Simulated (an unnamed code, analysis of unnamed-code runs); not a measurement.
## Preparing SrCl2 (Fm-3m) as a host crystal

Aim: the runs on the perfect crystal SrCl2 (Fm-3m) that a defect calculation needs first.

Main program and level: unnamed code; plane-wave PAW DFT, LDA; single point of the host's primitive cell on a dense mesh, in the first sound run; inputs show where later runs differ.

### Step 1. Starting point

Symmetry: Fm-3m, No. 225, cubic system. Conventional cell: a = 6.802 Å, b = 6.802 Å, c = 6.802 Å, α = 90.00°, β = 90.00°, γ = 90.00°. Sr has 8 Cl at 2.95 Å nearest. Nearest to Cl lie 4 Sr at 2.95 Å. Farther neighbours and most contacts between anions are not listed.

### Step 2. Primitive cell on a dense mesh

A dense mesh gives the host's converged energy, against which the supercell's sampling is tested.

Contents of dense/input.yaml:

```yaml
crystal:
  lattice:
    - [0.0, 3.4009588788, 3.4009588788]
    - [3.4009588788, 0.0, 3.4009588788]
    - [3.4009588788, 3.4009588788, 0.0]
  atoms:
    - { symbol: Sr, position: [0.0, 0.0, 0.0] }
    - { symbol: Cl, position: [0.75, 0.75, 0.75] }
    - { symbol: Cl, position: [0.25, 0.25, 0.25] }
basis:
  ecutwfc: 420
  xc_grid: 2
hamiltonian:
  xc: lda
kpoints:
  mp_grid: { grid: [7, 7, 7] }
scf:
  occupations: { method: fermi_dirac, width: 0.01 }
  max_iter: 80
```

Command:

```console
$ dft run input.yaml --threads 4 --pin off --max-ram 15073MiB --backend cpu --events-out ev --progress --plain --runs-dir out
```

Numbers of over 12 decimals in the logs are rounded to 6 here.

The program printed:

```text
Engine: dft, aarch64-unknown-linux-gnu
Pseudopotentials: kind: paw
Pseudopotential: Sr, paw, valence charge 10, recommended cutoff 420 eV (normal), Sr.paw
Pseudopotential: Cl, paw, valence charge 7, recommended cutoff 420 eV (normal), Cl.paw
Functional definition: SPW92
  exchange = slater_x
  correlation = pw_c
Crystal: 3 atoms, lattice volume = 78.675 Å³
Basis set: ecut = 420 eV, 1471 PW (Γ), exchange–correlation on 72×72×72 points (8 copies of the dense FFT grid, shifted against one another)
Bands: 16, of which v1, the nominal top of the filled ones, is band 12 counted from 1 (11 counted from 0)
Symmetry: 48 space group operations
Space group: Fm-3m (ITA 225), of the structure as read, at distance tolerance 4.3e-5 Å
k-points: 20 of 343
Non-local potential: Sr, projectors of the file, l = 0: 3, l = 1: 2, l = 2: 2
Non-local potential: Cl, projectors of the file, l = 0: 2, l = 1: 2, l = 2: 2
PAW form: soft (Blöchl's): semilocal exchange-correlation on the pseudo side does not see the compensation charge
PAW frozen core: Sr, regenerated for the run's functional, and the local potential with it (the file was generated under x = pbe(κ = 0.804, μ = 0.219515), c = pbe(β = 0.066725))
PAW frozen core: Cl, regenerated for the run's functional, and the local potential with it (the file was generated under x = pbe(κ = 0.804, μ = 0.219515), c = pbe(β = 0.066725))
PAW one-centre angular grid: Sr, 110 points (default); XC on 64 Gauss nodes
PAW one-centre angular grid: Cl, 110 points (default); XC on 64 Gauss nodes
Initial density: superposition of atomic densities (neutral atoms: chi_scale 0, normalization atom), corrected by the library's trained network
Initial wavefunctions: pseudopotential atomic-orbital guess
Functional: x = slater, c = lda
SCF iter   1: F=—  HF=-5540.103122 eV  |F-HF|=—  |Δ(HF+E_count)|=         —  Δρ=6.45e-3  dr2=3.22e-2  ethr=1.77e-3  ⟨swp⟩=9.8  Hψ=2343  notcnv=0
preconditioner: auto → none  [insulator: Δε(μ)=5.092 eV  Ē_g=13.932 eV  σ=0.010 eV  W_gap=1.00  n_scr=14 (ndim 8)  ℏωp=19.6 eV  f_vac=0.075  D(μ)=0.00/eV (n_scr^D=0)  ε∞_Penn≈3.0]
SCF iter   2: F=—  HF=-5540.095203 eV  |F-HF|=—  |Δ(HF+E_count)|=   7.92e-3  Δρ=2.86e-3  dr2=2.81e-3  ethr=1.34e-4  ⟨swp⟩=2.9  Hψ=731  notcnv=0
SCF iter   3: F=—  HF=-5540.094639 eV  |F-HF|=—  |Δ(HF+E_count)|=   5.65e-4  Δρ=1.13e-3  dr2=5.12e-4  ethr=1.17e-5  ⟨swp⟩=2.9  Hψ=548  notcnv=0
SCF iter   4: F=—  HF=-5540.094524 eV  |F-HF|=—  |Δ(HF+E_count)|=   1.14e-4  Δρ=4.07e-5  dr2=4.65e-7  ethr=2.14e-6  ⟨swp⟩=2.0  Hψ=457  notcnv=0
SCF iter   5: F=—  HF=-5540.094527 eV  |F-HF|=—  |Δ(HF+E_count)|=   3.15e-6  Δρ=9.90e-6  dr2=2.86e-8  ethr=1.94e-9  ⟨swp⟩=2.8  Hψ=667  notcnv=0
SCF iter   6: F=-5540.094527 eV  HF=-5540.094527 eV  |F-HF|=9.91e-10  |Δ(HF+E_count)|=   6.14e-9  Δρ=2.63e-6  dr2=1.92e-9  ethr=1.19e-10  ⟨swp⟩=1.0  Hψ=897  notcnv=0
SCF 1 converged in 6 iterations: F = -5540.094527 eV  dr2 = 1.92e-9
  greatest PAW one-centre occupation: 0.986 electrons in one spin orbital (limit 2), on the Sr atom at site 0 (counted from 0), in its partial waves of l = 0
SCF converged after 6 iterations
Free energy (F): -5540.094527 eV
Harris-Foulkes:  -5540.094527 eV  (|F-HF|=9.91e-10)
Internal energy: -5540.094527 eV  (E = F + TS)
E sigma→0 (E₀):  -5540.094527 eV
Fermi energy:    6.182872 eV
--- Per-component energies (eV) ---
  E_band       = -135.247057
  E_kinetic    = 569.870327
  E_local      = -1140.826660  (includes V_loc(G=0)·N_el)
  E_nonlocal   = 266.562529
  E_hartree    = 307.897263
  E_xc         = -384.931411
  E_vxc        = -406.710024  (∫ρ·V_xc dr)
  E_paw        = -3847.715014  (= ΣΔE_a)
  E_vpaw       = -39.938395  (= ΣTr[D̂ρ^β])
  E_aug_tail   = 0.000198  (compensation charges beyond the density's cutoff)
  E_ewald      = -1311.626879
  E_core_change = 0.675119  (= ΣΔE_core)
  E_smearing   = -0.000000  (= −TS)
  E_closure    = 0.000000  (closes the sum)
  Σ components = -5540.094527   (vs F -5540.094527, Δ=0.00e0)
```

Run time: 0.65 s. Hardware: 4 threads of Arm Neoverse V2, shared host; peak memory 0.3 GiB.

The column dr2 measures how far the density is from self-consistency, as an energy; F and HF (Harris–Foulkes) agree once it is small.

### Step 3. Self-consistent run

This step: plane-wave PAW DFT, LDA; single point of the defect-free supercell, a test of its k-points (unnamed code).

System of this step: SrCl2 (Fm-3m). The cell holds 135 atoms: 45 Sr and 90 Cl. Its edges and angles: a = 14.429 Å, b = 14.429 Å, c = 24.048 Å, α = 60.0°, β = 60.0°, γ = 60.0°.

Contents of pristine.sampling/input.yaml:

```yaml
crystal:
  lattice:
    - [0.0, 10.2028766363, 10.2028766363]
    - [10.2028766363, 0.0, 10.2028766363]
    - [17.0047943938, 17.0047943938, 0.0]
  atoms:
    - { symbol: Sr, position: [0.0, 0.0, 0.0] }
    - { symbol: Cl, position: [0.25, 0.25, 0.15] }
    - { symbol: Cl, position: [0.0833333333, 0.0833333333, 0.05] }
    - { symbol: Sr, position: [0.0, 0.0, 0.2] }
    - { symbol: Cl, position: [0.25, 0.25, 0.35] }
    - { symbol: Cl, position: [0.0833333333, 0.0833333333, 0.25] }
    - { symbol: Sr, position: [0.0, 0.0, 0.4] }
    - { symbol: Cl, position: [0.25, 0.25, 0.55] }
    - { symbol: Cl, position: [0.0833333333, 0.0833333333, 0.45] }
    - { symbol: Sr, position: [0.0, 0.0, 0.6] }
    - { symbol: Cl, position: [0.25, 0.25, 0.75] }
    - { symbol: Cl, position: [0.0833333333, 0.0833333333, 0.65] }
    - { symbol: Sr, position: [0.0, 0.0, 0.8] }
    - { symbol: Cl, position: [0.25, 0.25, 0.95] }
    - { symbol: Cl, position: [0.0833333333, 0.0833333333, 0.85] }
    - { symbol: Sr, position: [0.0, 0.3333333333, 0.0] }
    - { symbol: Cl, position: [0.25, 0.5833333333, 0.15] }
    - { symbol: Cl, position: [0.0833333333, 0.4166666667, 0.05] }
    - { symbol: Sr, position: [0.0, 0.3333333333, 0.2] }
    - { symbol: Cl, position: [0.25, 0.5833333333, 0.35] }
    - { symbol: Cl, position: [0.0833333333, 0.4166666667, 0.25] }
    - { symbol: Sr, position: [0.0, 0.3333333333, 0.4] }
    - { symbol: Cl, position: [0.25, 0.5833333333, 0.55] }
    - { symbol: Cl, position: [0.0833333333, 0.4166666667, 0.45] }
    - { symbol: Sr, position: [0.0, 0.3333333333, 0.6] }
    - { symbol: Cl, position: [0.25, 0.5833333333, 0.75] }
    - { symbol: Cl, position: [0.0833333333, 0.4166666667, 0.65] }
    - { symbol: Sr, position: [0.0, 0.3333333333, 0.8] }
    - { symbol: Cl, position: [0.25, 0.5833333333, 0.95] }
    - { symbol: Cl, position: [0.0833333333, 0.4166666667, 0.85] }
[... 99 atom lines left out ...]
    - { symbol: Sr, position: [0.6666666667, 0.6666666667, 0.6] }
    - { symbol: Cl, position: [0.9166666667, 0.9166666667, 0.75] }
    - { symbol: Cl, position: [0.75, 0.75, 0.65] }
    - { symbol: Sr, position: [0.6666666667, 0.6666666667, 0.8] }
    - { symbol: Cl, position: [0.9166666667, 0.9166666667, 0.95] }
    - { symbol: Cl, position: [0.75, 0.75, 0.85] }
basis:
  ecutwfc: 420
  xc_grid: 2
hamiltonian:
  xc: lda
kpoints:
  mp_grid: { grid: [1, 1, 1] }
scf:
  occupations: { method: fermi_dirac, width: 0.01 }
  max_iter: 80
```

The program printed:

```text
[...]
Crystal: 135 atoms, lattice volume = 3540.354 Å³
Basis set: ecut = 420 eV, 69141 PW (Γ), exchange–correlation on 200×200×324 points (8 copies of the dense FFT grid, shifted against one another)
Bands: 675, of which v1, the nominal top of the filled ones, is band 540 counted from 1 (539 counted from 0)
Symmetry: 180 space group operations
[...]
k-points: 1
[...]
SCF iter   1: F=—  HF=-249304.688550 eV  |F-HF|=—  |Δ(HF+E_count)|=         —  Δρ=6.46e-3  dr2=1.48e0  ethr=1.77e-3  ⟨swp⟩=12.0  Hψ=4044  notcnv=0  defer=71
[...]
SCF iter   3: F=—  HF=-249304.228220 eV  |F-HF|=—  |Δ(HF+E_count)|=   6.42e-2  Δρ=6.40e-4  dr2=1.29e-2  ethr=2.48e-5  ⟨swp⟩=3.0  Hψ=834  notcnv=0  defer=77
automatic band count: iteration 3 solves 626 bands in place of 675: the levels show a gap, and the empty bands left out lie too high to hold charge; the band table lists the bands solved (type scf.n_extra_bands for more)
SCF iter   4: F=—  HF=-249304.228417 eV  |F-HF|=—  |Δ(HF+E_count)|=   1.98e-4  Δρ=9.93e-5  dr2=5.00e-4  ethr=1.19e-6  ⟨swp⟩=3.0  Hψ=1046  notcnv=0  defer=77
[...]
SCF iter   7: F=-249304.230932 eV  HF=-249304.230932 eV  |F-HF|=7.55e-8  |Δ(HF+E_count)|=   6.65e-7  Δρ=1.77e-6  dr2=9.02e-8  ethr=9.26e-11  ⟨swp⟩=3.0  Hψ=1665  notcnv=0
SCF 1 converged in 7 iterations: F = -249304.230932 eV  dr2 = 9.02e-8
[...]
SCF converged after 7 iterations
Free energy (F): -249304.230932 eV
[...]
Internal energy: -249304.230932 eV  (E = F + TS)
E sigma→0 (E₀):  -249304.230932 eV
Fermi energy:    6.116898 eV
[...]
```

Wall time 55 s (4 threads); peak memory 4.8 GiB.

Numbers from this step:

* energy over dense mesh: 1.69e-4 eV/atom

[end of part 1 of 3]

[Logs are printed without paths, hosts, clocks, repeated set-up lines and the standing remarks that a program may print on its own settings, such as how far it seeks lower states.]

[Hosts, paths, dates, database ids (printed as entryN), source tags and the programs' standing remarks are cut or masked in the printed files.]

[Runs of the host that timed out are not shown.]

[For some hosts the program warned that the k-mesh of the response run may be too coarse for force constants and the static dielectric constant; such warnings are not always shown.]
